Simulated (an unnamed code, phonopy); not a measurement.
# Quasi-harmonic thermodynamics of CdO (Monteponite, Fm-3m), part 4 of 5

How much does CdO (Monteponite) expand with temperature?

Experimental results on record:
- heat capacity C_P per formula unit 43.7 J/mol/K near room temperature (given in “High-Throughput Prediction of Finite-Temperature Properties using the Quasi-Harmonic Approximation”, 2016, arXiv:1603.06924)

unnamed code; DFT LDA, scalar-relativistic, plane waves, PAW (the session's first sound run).

So far, principal linear expansion coefficients at 298 K (× 1e-6/K): step 5 (the quasi-harmonic study, q-mesh 2×2×2) 13.3.

### 7. The quasi-harmonic study, q-mesh 4×4×4 (continued)

Expansion coefficient against temperature; values in 1e-6/K:

```
temperature (K)  volume  principal 1
              0       0            0
             50    6.71         2.24
            100    18.5         6.16
            150    27.2         9.06
            200    32.7         10.9
            250    36.4         12.1
            298    39.0           13
            300    39.1         13.0
            350    41.2         13.7
            400    43.0         14.3
            450    44.7         14.9
            500    46.3         15.4
            550    47.9         16.0
            600    49.5         16.5
            650    51.3         17.1
            700    53.1         17.7
            750    55.1         18.4
            800    57.2         19.1
            850    59.5         19.9
            900    62.1         20.7
            950    65.0         21.7
           1000    68.3         22.8
           1050    72.0         24.0
           1100    76.2         25.4
           1150    81.2         27.1
           1200    87.0         29.0
```

Changing the q-mesh (2×2×2 → 4×4×4) takes the volume expansion at 298 K from 40.0 to 39.0 × 10⁻⁶/K and B_T from 149 to 149 GPa.

### 8. Free-energy fit

This step: DFT LDA, scalar-relativistic, plane waves, PAW (phonopy 4.10.0).

Numbers from this step:

| Item | Value |
| --- | --- |
| volume expansion coefficient at 300 K | 38.96 1e-6/K |
| isothermal bulk modulus at 300 K | 148.8 GPa |
| C_P at 300 K | 22.92 J/mol-atom/K |
| Grüneisen parameter at 300 K | 1.973 |

The energy (each curve on its own zero) by volume; values in meV/atom:

```
volume (Å³/atom)  static  F at 0 K  F at 300 K  F at 1200 K
          12.441       0      3.19        6.56         23.7
          12.629    1.44      3.31        5.42         15.9
          12.905    8.29      8.24        8.36         8.69
          13.143    18.2      16.6        14.8         5.85
          13.386    31.8      28.5        24.6         5.62
```

Phonopy-qha, vinet fit of F(V) at each temperature. Qha vinet, by row:

```
T (K)  fitted volume (Å³/atom)  alpha_V (1e-6/K)  B_T (GPa)  C_P (J/mol-atom/K)  Grueneisen
  100                    12.54             17.93      157.1               12.41       1.693
  150                    12.55             26.66      155.4               17.17       1.835
  200                    12.57             32.42      153.3               20.03       1.907
  250                    12.59             36.23      151.2               21.78       1.947
  300                    12.62             38.96      148.8               22.92       1.973
  350                    12.64             41.11      146.4               23.71       1.994
  400                    12.67             42.95      143.8                24.3       2.013
  450                    12.69             44.64      141.2               24.78       2.031
  500                    12.72             46.26      138.5               25.17       2.049
  550                    12.75             47.88      135.6               25.53       2.067
  600                    12.78             49.55      132.7               25.85       2.086
  650                    12.82             51.29      129.6               26.17       2.106
  700                    12.85             53.15      126.4               26.48       2.127
  750                    12.89             55.14      123.2                26.8       2.149
  800                    12.92              57.3      119.8               27.13       2.173
  850                    12.96             59.67      116.2               27.48       2.198
  900                       13             62.27      112.6               27.85       2.226
  950                    13.04             65.17      108.8               28.26       2.255
 1000                    13.08              68.4      104.9               28.72       2.286
 1050                    13.13             72.04      100.8               29.23        2.32
 1100                    13.18             76.17      96.55                29.8       2.357
 1150                    13.23             80.89      92.16               30.46       2.397
```

The volume expansion coefficient by temperature; values in 1e-6/K:

```
temperature (K)  phonopy-qha, Vinet  unnamed's own study
            100                17.9                18.5
            150                26.7                27.2
            200                32.4                32.7
            250                36.2                36.4
            300                39.0                39.1
            350                41.1                41.2
            400                43.0                43.0
            450                44.6                44.7
            500                46.3                46.3
            550                47.9                47.9
            600                49.5                49.5
            650                51.3                51.3
            700                53.1                53.1
            750                55.1                55.1
            800                57.3                57.2
            850                59.7                59.5
            900                62.3                62.1
            950                65.2                65.0
           1000                68.4                68.3
           1050                72.0                72.0
           1100                76.2                76.2
           1150                80.9                81.2
```

The fit gives a volume expansion of 39.0 × 10⁻⁶/K at 300 K, against 39.0 at 298 K from the study itself, whose static fit uses more cells.

### 9. A new level, relaxed again

The functional, the potentials or the cutoff change, so the crystal is relaxed again at the new setting.

This step: DFT PBE, scalar-relativistic, plane waves, PAW (unnamed code).

File input.yaml:

```yaml
crystal:
  lattice:
    - [0.0, 2.3169478533, 2.3169478533]
    - [2.3169478533, 0.0, 2.3169478533]
    - [2.3169478533, 2.3169478533, 0.0]
  atoms:
    - { symbol: Cd, position: [0.0, 0.0, 0.0] }
    - { symbol: O, position: [0.5, 0.5, 0.5] }
kpoints:
  mp_grid: { grid: [16, 16, 16] }
hamiltonian:
  xc: pbe
scf:
  occupations: { method: methfessel_paxton, width: 0.2 }
  lower_state_search: "off"
output:
  forces: true
  stress: true
  eigenvalues: true
relax:
  adjacent_minimum: "off"
  f_tol: 0.001
  max_steps: 60
  cell: { stress_tol: 0.01 }
```

On the command line:

```console
$ dft run input.yaml --threads 8 --pin off --max-ram 16384MiB --backend cpu --events-out ev --progress --plain --runs-dir out
```

Numbers of over 12 decimals in the logs are rounded to 6 here.

The program printed:

```text
[...]
Crystal: 2 atoms, lattice volume = 24.876 Å³
Basis set: ecut = 420 eV, 531 PW (Γ), exchange–correlation on 48×48×48 points (8 copies of the dense FFT grid, shifted against one another)
Bands: 17, of which v1, the nominal top of the filled ones, is band 13 counted from 1 (12 counted from 0)
Symmetry: 48 space group operations
[...]
k-points: 145 of 4096
[...]
SCF iter   1: F=—  HF=-8821.354724 eV  |F-HF|=—  |Δ(HF+E_count)|=         —  Δρ=1.39e-3  dr2=2.90e-4  ethr=1.77e-3  ⟨swp⟩=4.2  Hψ=10269  notcnv=0
[...]
SCF iter   4: F=-8821.355091 eV  HF=-8821.355091 eV  |F-HF|=2.04e-7  |Δ(HF+E_count)|=   3.47e-6  S|Δr|=    0.00e0  Δρ=3.25e-5  dr2=7.25e-8  ethr=3.85e-10  ⟨swp⟩=3.3  Hψ=10312  notcnv=0
SCF 1 converged in 4 iterations: F = -8821.355091 eV  dr2 = 7.25e-8
[...]
relax step   1: F+E_penalty+E_count = -8821.35509112 eV  Δ(F+E_penalty+E_count) = +0.000e0 eV  max|allowed force component| = 6.258e-29 eV/Å  Δτ_max = 0.0000 Å  P = +13.151 GPa  Ω = 24.876 Å³  (4 SCF iters, dr2 threshold 1.00e-7 eV, accepted)
Crystal: 2 atoms, lattice volume = 27.288 Å³
[...]
SCF iter   6: F=-8821.426242 eV  HF=-8821.426242 eV  |F-HF|=2.19e-8  |Δ(HF+E_count)|=   9.78e-7  S|Δr|=    0.00e0  Δρ=2.25e-5  dr2=1.38e-7  ethr=7.69e-10  ⟨swp⟩=3.2  Hψ=9527  notcnv=0
SCF 2 converged in 6 iterations: F = -8821.426242 eV  dr2 = 1.38e-7
[...]
relax step   2: F+E_penalty+E_count = -8821.42624176 eV  Δ(F+E_penalty+E_count) = -7.115e-2 eV  max|allowed force component| = 4.503e-30 eV/Å  Δτ_max = 0.0000 Å  P = -1.497 GPa  Ω = 27.288 Å³  energy of the carried Pulay correction = -7.837e-3 eV  (6 SCF iters, dr2 threshold 2.00e-7 eV, accepted)
Crystal: 2 atoms, lattice volume = 27.020 Å³
[...]
SCF iter   5: F=-8821.428494 eV  HF=-8821.428494 eV  |F-HF|=6.25e-8  |Δ(HF+E_count)|=   2.90e-7  S|Δr|=    0.00e0  Δρ=1.74e-5  dr2=6.23e-8  ethr=7.69e-10  ⟨swp⟩=4.9  Hψ=9900  notcnv=0
SCF 3 converged in 5 iterations: F = -8821.428494 eV  dr2 = 6.23e-8
relax step   3: F+E_penalty+E_count = -8821.42849406 eV  Δ(F+E_penalty+E_count) = -2.252e-3 eV  max|allowed force component| = 8.415e-30 eV/Å  Δτ_max = 0.0000 Å  P = -0.191 GPa  Ω = 27.020 Å³  energy of the carried Pulay correction = -7.003e-3 eV  (5 SCF iters, dr2 threshold 2.00e-7 eV, accepted)
[...]
relax step   4: F+E_penalty+E_count = -8821.42863782 eV  Δ(F+E_penalty+E_count) = -1.438e-4 eV  max|allowed force component| = 1.052e-29 eV/Å  Δτ_max = 0.0000 Å  P = +0.004 GPa  Ω = 26.981 Å³  energy of the carried Pulay correction = -6.882e-3 eV  (4 SCF iters, dr2 threshold 9.10e-8 eV, accepted)
[...]
relax step   5: F+E_penalty+E_count = -8821.43860922 eV  Δ(F+E_penalty+E_count) = -9.971e-3 eV  max|allowed force component| = 6.377e-30 eV/Å  Δτ_max = 0.0000 Å  P = +0.507 GPa  Ω = 26.981 Å³  stress off target by 5.07e-1 GPa  SCF on the basis re-selected at this cell (its energy is not comparable with the rows above)  (8 SCF iters)
[...]
relax step   6: F+E_penalty+E_count = -8821.43845828 eV  Δ(F+E_penalty+E_count) = +1.509e-4 eV  max|allowed force component| = 8.152e-30 eV/Å  Δτ_max = 0.0000 Å  P = +0.026 GPa  Ω = 27.082 Å³  energy of the carried Pulay correction = -3.184e-4 eV  (4 SCF iters, dr2 threshold 2.00e-7 eV, accepted)
[...]
relax step   7: F+E_penalty+E_count = -8821.43844116 eV  Δ(F+E_penalty+E_count) = +1.712e-5 eV  max|allowed force component| = 2.840e-29 eV/Å  Δτ_max = 0.0000 Å  P = +0.001 GPa  Ω = 27.088 Å³  energy of the carried Pulay correction = -3.360e-4 eV  (4 SCF iters, dr2 threshold 1.73e-9 eV, accepted)
[...]
SCF iter   6: F=-8821.438775 eV  HF=-8821.438775 eV  |F-HF|=0.00e0  |Δ(HF+E_count)|=  3.64e-12  S|Δr|=    0.00e0  Δρ=2.20e-8  dr2=1.13e-13  ethr=1.00e-12  ⟨swp⟩=4.0  Hψ=7996  notcnv=0
SCF 8 converged in 6 iterations: F = -8821.438775 eV  dr2 = 1.13e-13
relax step   8: F+E_penalty+E_count = -8821.43877472 eV  Δ(F+E_penalty+E_count) = -3.336e-4 eV  max|allowed force component| = 4.102e-29 eV/Å  Δτ_max = 0.0000 Å  P = +0.007 GPa  Ω = 27.088 Å³  stress off target by 7.41e-3 GPa  SCF on the basis re-selected at this cell (its energy is not comparable with the rows above)  (6 SCF iters)
[...]
SCF converged after 6 iterations
[...]
Free energy (F): -8821.438775 eV
[...]
Internal energy: -8821.441987 eV  (E = F + TS)
E sigma→0 (E₀):  -8821.439578 eV
Entropy (-TS):   0.003212 eV (1.606 meV/atom)
Fermi energy:    11.891246 eV
[...]
--- Stress (GPa, compression-positive) ---
        0.007413      -0.000000       0.000000
       -0.000000       0.007413      -0.000000
        0.000000      -0.000000       0.007413
  P = ⅓ Tr σ = 0.0074 GPa (0.074 kbar)
--- Band table (eV; the first three rows and the last of 145) ---
  k-point 0: bands = [... 9 lower, 5.4940, 10.6477, 10.6477, 10.6477, 11.3559, 26.3341, 28.5854, 28.5854]
  k-point 1: bands = [... 9 lower, 5.4683, 10.1481, 10.6964, 10.6964, 11.9111, 25.8709, 27.9620, 28.1420]
  k-point 2: bands = [... 9 lower, 5.4182, 9.4952, 10.8333, 10.8333, 12.7341, 24.6466, 27.2817, 27.2817]
  k-point 144: bands = [... 9 lower, 6.0077, 9.0577, 9.0577, 10.0670, 17.6057, 20.5997, 20.5997, 22.3120]
--- Relaxed structure (6 steps of the walk, 6 accepted, 2 SCFs on fresh bases) ---
[...]
cell:  # Å, volume = 27.0877 Å³
    - [0, 2.383676, 2.383676]
    - [2.383676, 0, 2.383676]
    - [2.383676, 2.383676, 0]
  atoms:
    - { symbol: Cd, position: [0, 0, 0] }
    - { symbol: O, position: [0.500000, 0.500000, 0.500000] }
```

Elapsed: 4.5 s, on 8 threads of Arm Neoverse V2, shared host; peak memory 0.37 GiB.

The steps of the relaxation:

```
step  energy less that of the first step (eV)  largest force component (eV/Å)  pressure (GPa)  volume (Å³)
   1                                   0.0000                          0.0000           13.15        24.88
   2                                  -0.0712                          0.0000           -1.50        27.29
   3                                  -0.0734                          0.0000           -0.19        27.02
   4                                  -0.0735                          0.0000            0.00        26.98
  5*                                  -0.0835                          0.0000            0.51        26.98
   6                                  -0.0834                          0.0000            0.03        27.08
   7                                  -0.0834                          0.0000            0.00        27.09
  8*                                  -0.0837                          0.0000            0.01        27.09
```

Relaxation steps marked * repeat the geometry before them on a plane-wave basis chosen anew for their cell, so energy and pressure can jump there.

Forces are held to the 48 operations that the run works with; a distortion that breaks them can't arise in this run.

```
conventional cell, symmetrised  before  after  change
                         a (Å)   4.634  4.767  +2.9 %
                         b (Å)   4.634  4.767  +2.9 %
                         c (Å)   4.634  4.767  +2.9 %
              volume (Å³/atom)   12.44  13.54  +8.9 %
```

The relaxed structure:

```xyz
2
Lattice="0.0000 2.3837 2.3837 2.3837 0.0000 2.3837 2.3837 2.3837 0.0000" Properties=species:S:1:pos:R:3 pbc="T T T"
Cd    0.0000    0.0000    0.0000
O     2.3837    2.3837    2.3837
```

This step gave:

```
pressure        : 0.007413 GPa
volume per atom : 13.54 Å³/atom
```

The residual pressure is 0.0074 GPa, small enough for phonons.

[end of part 4 of 5]

[Logs are printed without paths, hosts, clocks, repeated set-up lines and the standing remarks that a program may print on its own settings, such as how far it seeks lower states.]

[Hosts, paths, dates, database ids (printed as entryN), source tags and the programs' standing remarks are cut or masked in the printed files.]

[A step with changed settings may run another functional than the one named; its input shows which.]

[Pressures of single members of a volume series are the stress at the run's cutoff; with an incomplete basis they can lie off −dE/dV of the same runs, and they are not shown converged.]
